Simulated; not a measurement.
# Charge state 0 of In_Ga in Ga2O3 (R-3c)

Wanted: the geometry of In_Ga at charge 0 in Ga2O3 (R-3c), and the states that it brings. We take a cell of 80 host atoms with 1 Ga taken out and 1 In put in.

Calculated with an electronic-structure code; plane-wave PAW DFT, PBEsol; relaxation and single points of a defect supercell.

### Step 1. Set-up

The cell holds 80 atoms: 31 Ga, 48 O and 1 In. Cell: a = 10.665 Å, b = 10.665 Å, c = 10.665 Å, α = 55.9°, β = 55.9°, γ = 55.9°. It derives from Ga2O3 (space group R-3c). Nearest the centre at fractional (0.572, 0.572, 0.572): In73 at 0.00 Å, O57 at 1.93 Å, O35 at 1.93 Å, O66 at 1.93 Å, O68 at 2.08 Å, O39 at 2.08 Å, O60 at 2.08 Å, Ga74 at 2.84 Å.

As a file:

```xyz
80
Lattice="5.0010 2.8873 8.9658 -5.0010 2.8873 8.9658 0.0000 -5.7747 8.9658" Properties=species:S:1:pos:R:3 pbc="T T T"
Ga    0.0000    0.0000   11.5084
Ga    0.0000    0.0000    8.6647
Ga    0.0000    0.0000    1.9403
Ga    0.0000    0.0000    4.7840
O     0.7571    1.5760    5.6036
O     0.9863   -1.4437    5.6036
O    -1.7434   -0.1323    5.6036
O    -0.7571   -1.5760    7.8451
O     1.7434    0.1323    7.8451
O    -0.9863    1.4437    7.8451
Ga    0.0000   -2.8873   15.9913
Ga    0.0000   -2.8873   13.1476
Ga    0.0000   -2.8873    6.4232
Ga    0.0000   -2.8873    9.2670
O     0.7571   -1.3114   10.0866
O     0.9863   -4.3310   10.0866
O    -1.7434   -3.0197   10.0866
O    -0.7571   -4.4633   12.3280
O     1.7434   -2.7550   12.3280
O    -0.9863   -1.4437   12.3280
Ga   -2.5005    1.4437   15.9913
Ga   -2.5005    1.4437   13.1476
Ga   -2.5005    1.4437    6.4232
Ga   -2.5005    1.4437    9.2670
O    -1.7434    3.0197   10.0866
O    -1.5142    0.0000   10.0866
O    -4.2439    1.3114   10.0866
O    -3.2576   -0.1323   12.3280
O    -0.7571    1.5760   12.3280
O    -3.4868    2.8873   12.3280
Ga   -2.5005   -1.4437   20.4742
Ga   -2.5005   -1.4437   17.6305
Ga   -2.5005   -1.4437   10.9061
Ga   -2.5005   -1.4437   13.7499
O    -1.7434    0.1323   14.5695
O    -1.5142   -2.8873   14.5695
O    -4.2439   -1.5760   14.5695
O    -3.2576   -3.0197   16.8109
O    -0.7571   -1.3114   16.8109
O    -3.4868    0.0000   16.8109
Ga    2.5005    1.4437   15.9913
Ga    2.5005    1.4437   13.1476
Ga    2.5005    1.4437    6.4232
Ga    2.5005    1.4437    9.2670
O     3.2576    3.0197   10.0866
O     3.4868    0.0000   10.0866
O     0.7571    1.3114   10.0866
O     1.7434   -0.1323   12.3280
O     4.2439    1.5760   12.3280
O     1.5142    2.8873   12.3280
Ga    2.5005   -1.4437   20.4742
Ga    2.5005   -1.4437   17.6305
Ga    2.5005   -1.4437   10.9061
Ga    2.5005   -1.4437   13.7499
O     3.2576    0.1323   14.5695
O     3.4868   -2.8873   14.5695
O     0.7571   -1.5760   14.5695
O     1.7434   -3.0197   16.8109
O     4.2439   -1.3114   16.8109
O     1.5142    0.0000   16.8109
Ga    0.0000    2.8873   20.4742
Ga    0.0000    2.8873   17.6305
Ga    0.0000    2.8873   10.9061
Ga    0.0000    2.8873   13.7499
O     0.7571    4.4633   14.5695
O     0.9863    1.4437   14.5695
O    -1.7434    2.7550   14.5695
O    -0.7571    1.3114   16.8109
O     1.7434    3.0197   16.8109
O    -0.9863    4.3310   16.8109
Ga    0.0000    0.0000   24.9572
Ga    0.0000    0.0000   22.1134
In    0.0000    0.0000   15.3891
Ga    0.0000    0.0000   18.2328
O     0.7571    1.5760   19.0524
O     0.9863   -1.4437   19.0524
O    -1.7434   -0.1323   19.0524
O    -0.7571   -1.5760   21.2938
O     1.7434    0.1323   21.2938
O    -0.9863    1.4437   21.2938
```

The host's dielectric constants go in as inputs: (4.48, 4.48, 4.34) for the electrons alone, (13.08, 13.08, 18.82) with the ions, from a response run on this crystal (DFPT, PBEsol) at that run's own cell.

The cell's shortest repeat is 10.0 Å.

### Step 2. Relaxation, PBEsol

Each atom starts 0.05 Å or so off its site in a random direction: a symmetric start keeps its symmetry, and would miss off-centre moves and Jahn–Teller distortions. Forces are taken at one point at (¼, ¼, ¼).

q0.relax/input.yaml reads:

```yaml
crystal:
  lattice:
    - [2.50051634, 1.4436738, 4.48291352]
    - [-2.50051634, 1.4436738, 4.48291352]
    - [0.0, -2.88734754, 4.48291354]
  atoms:
    - { symbol: Ga, position: [0.85572467, 0.85572467, 0.85572467] }
    - { symbol: Ga, position: [0.64427533, 0.64427533, 0.64427533] }
    - { symbol: Ga, position: [0.14427533, 0.14427533, 0.14427533] }
    - { symbol: Ga, position: [0.35572467, 0.35572467, 0.35572467] }
    - { symbol: O, position: [0.75, 0.4472156, 0.0527844] }
    - { symbol: O, position: [0.4472156, 0.0527844, 0.75] }
    - { symbol: O, position: [0.0527844, 0.75, 0.4472156] }
    - { symbol: O, position: [0.25, 0.5527844, 0.9472156] }
    - { symbol: O, position: [0.9472156, 0.25, 0.5527844] }
    - { symbol: O, position: [0.5527844, 0.9472156, 0.25] }
  supercell: [2, 2, 2]
  defects: [{ substitution: { at: 72, symbol: In } }]
basis:
  ecutwfc: 420
  xc_grid: 2
hamiltonian:
  xc: pbesol
  pseudopotentials: { kind: paw, paw: { folder: soft_1 }, xc_functional: pbe }
kpoints:
  mp_grid: { grid: [1, 1, 1], shift: [0.25, 0.25, 0.25] }
scf:
  occupations: { method: fixed }
  max_iter: 60
output:
  forces: true
  charged_corrections:
    epsilon: [4.48, 4.48, 4.34]
    static_epsilon: [13.08, 13.08, 18.82]
relax:
  f_tol: 0.02
  max_steps: 80
  random_displacement: { amplitude: 0.05, seed: 1024 }
checkpoint:
  write: "../q0.relax.run"
  compress: false
  write_wavefunctions: true
  write_every: 100000
```

Started as:

```bash
$ dft run input.yaml --threads 4 --pin off --max-ram 15073MiB --backend cpu --events-out ev --progress --plain --runs-dir out
```

Numbers of over 12 decimals in the logs are rounded to 6 here.

The log of the run:

```text
[... repeated set-up lines and file paths are left out, and long positions are rounded to six places ...]
Engine: dft, aarch64-unknown-linux-gnu
Pseudopotentials: kind: paw
Pseudopotential: Ga, paw, valence charge 13, recommended cutoff 420 eV (normal), soft_1/Ga.paw
Pseudopotential: O, paw, valence charge 6, recommended cutoff 420 eV (normal), soft_1/O.paw
Pseudopotential: In, paw, valence charge 13, recommended cutoff 420 eV (normal), soft_1/In.paw
Functional definition: PBEsol
  exchange = pbesol_x
  correlation = pbesol_c
Crystal: 80 atoms, lattice volume = 776.784 Å³
Basis set: ecut = 420 eV, 15215 PW (Γ), exchange–correlation on 144×144×144 points (8 copies of the dense FFT grid, shifted against one another)
Bands: 432, of which v1, the nominal top of the filled ones, is band 352 counted from 1 (351 counted from 0)
Symmetry: 1 space group operations
k-points: 1
Non-local potential: Ga, projectors of the file, l = 0: 2, l = 1: 2, l = 2: 3, l = 3: 1
Non-local potential: O, projectors of the file, l = 0: 2, l = 1: 2, l = 2: 1
Non-local potential: In, projectors of the file, l = 0: 2, l = 1: 2, l = 2: 2, l = 3: 1
PAW form: soft (Blöchl's): semilocal exchange-correlation on the pseudo side does not see the compensation charge
PAW frozen core: Ga, regenerated for the run's functional, and the local potential with it (the file was generated under x = pbe(κ = 0.804, μ = 0.219515), c = pbe(β = 0.066725))
PAW frozen core: O, regenerated for the run's functional, and the local potential with it (the file was generated under x = pbe(κ = 0.804, μ = 0.219515), c = pbe(β = 0.066725))
PAW frozen core: In, regenerated for the run's functional, and the local potential with it (the file was generated under x = pbe(κ = 0.804, μ = 0.219515), c = pbe(β = 0.066725))
PAW one-centre angular grid: Ga, 590 points (default); XC on 64 Gauss nodes
PAW one-centre angular grid: O, 110 points (default); XC on 64 Gauss nodes
PAW one-centre angular grid: In, 590 points (default); XC on 64 Gauss nodes
Initial density: superposition of atomic densities (chi_scale 0.1, normalization cell, long waves kept (reshape's long-wave potential 0.11 eV rms))
Initial wavefunctions: pseudopotential atomic-orbital guess
Functional: x = pbesol(κ = 0.804, μ = 0.123457), c = pbesol(β = 0.046)
SCF iter   1: F=—  HF=-148528.721111 eV  |F-HF|=—  |Δ(HF+E_count)|=         —  Δρ=1.19e-1  dr2=4.69e1  ethr=3.10e-3  ⟨swp⟩=4.0  Hψ=1161  notcnv=0  defer=75
preconditioner: auto → Resta (q_TF=auto, 2.684 Å⁻¹)  ε∞=4.5  [insulator: Δε(μ)=3.297 eV  Ē_g=18.994 eV  n_scr=276 (ndim 8)  ℏωp=35.4 eV  f_vac=0.000  ε∞_Penn≈4.5]
SCF iter   2: F=—  HF=-148516.929761 eV  |F-HF|=—  |Δ(HF+E_count)|=    1.18e1  Δρ=5.48e-2  dr2=1.03e1  ethr=3.10e-3  ⟨swp⟩=2.0  Hψ=779  notcnv=0  defer=75
SCF iter   3: F=—  HF=-148512.886079 eV  |F-HF|=—  |Δ(HF+E_count)|=    4.04e0  Δρ=1.46e-2  dr2=1.14e0  ethr=1.47e-3  ⟨swp⟩=2.0  Hψ=583  notcnv=0  defer=78
SCF iter   4: F=—  HF=-148512.263210 eV  |F-HF|=—  |Δ(HF+E_count)|=   6.23e-1  Δρ=4.31e-3  dr2=1.24e-1  ethr=1.63e-4  ⟨swp⟩=2.0  Hψ=663  notcnv=0  defer=78
SCF iter   5: F=—  HF=-148512.343775 eV  |F-HF|=—  |Δ(HF+E_count)|=   8.06e-2  Δρ=2.50e-3  dr2=3.46e-2  ethr=1.76e-5  ⟨swp⟩=2.0  Hψ=709  notcnv=0  defer=78
SCF iter   6: F=—  HF=-148512.353474 eV  |F-HF|=—  |Δ(HF+E_count)|=   9.70e-3  Δρ=4.77e-4  dr2=1.62e-3  ethr=4.92e-6  ⟨swp⟩=2.0  Hψ=701  notcnv=0  defer=78
SCF iter   7: F=—  HF=-148512.353544 eV  |F-HF|=—  |Δ(HF+E_count)|=   7.04e-5  Δρ=2.69e-4  dr2=4.59e-4  ethr=2.30e-7  ⟨swp⟩=2.0  Hψ=754  notcnv=0  defer=78
SCF iter   8: F=—  HF=-148512.353553 eV  |F-HF|=—  |Δ(HF+E_count)|=   9.17e-6  Δρ=1.36e-4  dr2=1.16e-4  ethr=6.53e-8  ⟨swp⟩=2.0  Hψ=709  notcnv=0  defer=78
SCF iter   9: F=-148512.353545 eV  HF=-148512.353543 eV  |F-HF|=2.27e-6  |Δ(HF+E_count)|=   1.03e-5  Δρ=2.65e-5  dr2=5.39e-6  ethr=1.42e-9  ⟨swp⟩=2.0  Hψ=1486  notcnv=0
SCF 1 converged in 9 iterations: F = -148512.353545 eV  dr2 = 5.39e-6
  greatest PAW one-centre occupation: 0.998 electrons in one spin orbital (limit 2), on the Ga atom at site 40 (counted from 0), in its partial waves of l = 2
relax step   1: F+E_penalty+E_count = -148512.35354535 eV  Δ(F+E_penalty+E_count) = +0.000e0 eV  max|allowed force component| = 2.704e0 eV/Å  Δτ_max = 0.0000 Å  (9 SCF iters, dr2 threshold 1.00e-5 eV, accepted)
[... the SCF cycles and remarks between the steps are left out from here to the last step ...]
relax step   2: F+E_penalty+E_count = -148514.21112428 eV  Δ(F+E_penalty+E_count) = -1.858e0 eV  max|allowed force component| = 7.067e-1 eV/Å  Δτ_max = 0.1025 Å  (6 SCF iters, dr2 threshold 1.00e-4 eV, accepted)
relax step   3: F+E_penalty+E_count = -148514.72668602 eV  Δ(F+E_penalty+E_count) = -5.156e-1 eV  max|allowed force component| = 1.097e-1 eV/Å  Δτ_max = 0.0527 Å  (6 SCF iters, dr2 threshold 3.12e-5 eV, accepted)
relax step   4: F+E_penalty+E_count = -148514.73412800 eV  Δ(F+E_penalty+E_count) = -7.442e-3 eV  max|allowed force component| = 1.202e-2 eV/Å  Δτ_max = 0.0096 Å  (7 SCF iters, dr2 threshold 7.52e-7 eV, accepted)
iter 1 solved again at ethr=4.75e-12 eV; its pass at ethr=3.10e-3 eV (dr2=3.35e-8 eV) is discarded
SCF iter   1: F=—  HF=-148514.734096 eV  |F-HF|=—  |Δ(HF+E_count)|=         —  Δρ=1.95e-6  dr2=3.33e-8  ethr=4.75e-12  ⟨swp⟩=3.0  Hψ=1449  notcnv=0  defer=74
SCF iter   2: F=-148514.734128 eV  HF=-148514.734128 eV  |F-HF|=1.83e-9  |Δ(HF+E_count)|=   3.23e-5  Δρ=1.22e-6  dr2=1.49e-8  ethr=4.73e-12  ⟨swp⟩=3.0  Hψ=1022  notcnv=0
SCF 5 converged in 2 iterations: F = -148514.734128 eV  dr2 = 1.49e-8
relax step   5: F+E_penalty+E_count = -148514.73412800 eV  Δ(F+E_penalty+E_count) = -3.725e-9 eV  max|allowed force component| = 1.203e-2 eV/Å  Δτ_max = 0.0000 Å  (2 SCF iters, accepted)
NSCF: frozen V_eff on 1 k-points
the band table was solved once a step of the walk had ended and its energy, with any forces and stress, was formed, with the checks that follow a solve (1638 applications of the Hamiltonian). They found nothing against the state; [...]
SCF converged after 2 iterations
Free energy (F): -148514.734128 eV
Harris-Foulkes:  -148514.734128 eV  (|F-HF|=1.83e-9)
Internal energy: -148514.734128 eV  (E = F + TS)
E sigma→0 (E₀):  -148514.734128 eV
Fermi energy:    9.033820 eV
--- Per-component energies (eV) ---
  E_band       = 36.808739
  E_kinetic    = 11825.634848
  E_local      = -50958.422567  (includes V_loc(G=0)·N_el)
  E_nonlocal   = 210.342652
  E_hartree    = 30327.505722
  E_xc         = -5449.663120
  E_vxc        = -6152.605606  (∫ρ·V_xc dr)
  E_paw        = -72517.665603  (= ΣΔE_a)
  E_vpaw       = -15543.182524  (= ΣTr[D̂ρ^β])
  E_aug_tail   = 0.031936  (compensation charges beyond the density's cutoff)
  E_ewald      = -61981.180072
  E_core_change = 28.682076  (= ΣΔE_core)
  E_smearing   = -0.000000  (= −TS)
  E_closure    = -0.000000  (closes the sum)
  Σ components = -148514.734128   (vs F -148514.734128, Δ=0.00e0)
--- Forces (eV/Å), atoms counted from 1 ---
  atom   1  Ga     0.00132191    -0.00057222     0.00779684
  atom   2  Ga    -0.00003661    -0.00209486    -0.00363850
  [... 8 atoms left out ...]
  atom  11  Ga    -0.00999745     0.00115848     0.00108284
  [... 23 atoms left out ...]
  atom  35  O     -0.01006387    -0.00282847    -0.01095971
  [... 3 atoms left out ...]
  atom  39  O     -0.00013384    -0.00083806     0.00291380
  [... 1 atom left out ...]
  atom  41  Ga    -0.00260500     0.00042537     0.00207450
  [... 15 atoms left out ...]
  atom  57  O      0.01202753     0.00254153    -0.00571476
  [... 2 atoms left out ...]
  atom  60  O      0.00393244    -0.00033951     0.00307941
  [... 5 atoms left out ...]
  atom  66  O     -0.00099818     0.00439624    -0.01066872
  [... 1 atom left out ...]
  atom  68  O      0.00346204     0.00481870     0.00395232
  [... 4 atoms left out ...]
  atom  73  In    -0.00491754    -0.00180654     0.00397015
  atom  74  Ga    -0.00213340    -0.00634867    -0.01021376
  [... 6 atoms left out ...]
  max |Σ_I F_I| component: 5.59e-5 eV/Å
--- Band table (eV) ---
  k-point 0: bands = ["-9.7827", "-9.3153", "-8.9848", "-8.9772", [... 424 left out ...] "20.7731", "20.8209", "20.8562", "20.8593"]
--- Relaxed structure (5 steps of the walk, 5 accepted, 0 SCFs on fresh bases) ---
  F+E_penalty+E_count = -148514.73412800 eV   max|allowed force component| = 1.203e-2 eV/Å
  atoms:
    - { symbol: Ga, position: [0.427962, 0.428055, 0.427503] }
    - { symbol: Ga, position: [0.322697, 0.322808, 0.322207] }
    [... 8 atoms left out ...]
    - { symbol: Ga, position: [0.426471, 0.424738, 0.933116] }
    [... 23 atoms left out ...]
    - { symbol: O, position: [0.358354, 0.737934, 0.524075] }
    [... 3 atoms left out ...]
    - { symbol: O, position: [0.472206, 0.622997, 0.785205] }
    [... 1 atom left out ...]
    - { symbol: Ga, position: [0.933536, 0.426410, 0.424332] }
    [... 15 atoms left out ...]
    - { symbol: O, position: [0.524360, 0.358468, 0.737511] }
    [... 2 atoms left out ...]
    - { symbol: O, position: [0.785625, 0.472266, 0.622529] }
    [... 5 atoms left out ...]
    - { symbol: O, position: [0.737953, 0.524564, 0.357883] }
    [... 1 atom left out ...]
    - { symbol: O, position: [0.622891, 0.785750, 0.471793] }
    [... 4 atoms left out ...]
    - { symbol: In, position: [0.569137, 0.569167, 0.568659] }
    - { symbol: Ga, position: [0.678180, 0.678267, 0.677714] }
    [... 6 atoms left out ...]
```

Wall time 99 s (4 threads of Arm Neoverse V1, shared host); peak memory 2.2 GiB.

Relaxation path:

| step | energy less that of the first step (eV) | largest force component (eV/Å) |
| --- | --- | --- |
| 1 | 0.0000 | 2.7037 |
| 2 | -1.8576 | 0.7067 |
| 3 | -2.3731 | 0.1097 |
| 4 | -2.3806 | 0.0120 |
| 5 | -2.3806 | 0.0120 |

The atoms that moved most (Å, from the sites as typed, ahead of the random displacement, the mean shift of all atoms taken out):

```
atom      dx      dy      dz  length
 O66   0.081   0.132  -0.038   0.160
 O57   0.073  -0.137  -0.038   0.159
 O35  -0.154   0.004  -0.038   0.159
 O68  -0.057   0.029   0.052   0.083
 O60   0.053   0.034   0.052   0.082
 O39   0.003  -0.063   0.052   0.082
In73   0.000   0.000  -0.081   0.081
Ga34  -0.033  -0.030  -0.025   0.051
```

The largest force component ends at 0.0120 eV/Å, within the tolerance of 0.02 eV/Å. The energy fell by 2.38 eV, counted from the randomly displaced start.

Neighbours of In73 at the end:

```csv
atom,distance (Å)
O35,2.055
O66,2.055
O57,2.056
O60,2.208
O39,2.208
O68,2.209
Ga74,2.934
Ga41,3.014
Ga11,3.014
Ga21,3.015
```

(Part 1 of 2 ends here.)

[Logs are printed without paths, hosts, clocks, repeated set-up lines and the standing remarks that a program may print on its own settings, such as how far it seeks lower states.]

[Hosts, paths, dates, database ids (printed as entryN), source tags and the programs' standing remarks are cut or masked in the printed files.]

[A defect's name tells the site on which it was built; relaxed atoms can leave that site.]

[For some hosts the program warned that the k-mesh of the response run may be too coarse for force constants and the static dielectric constant; such warnings are not shown here.]
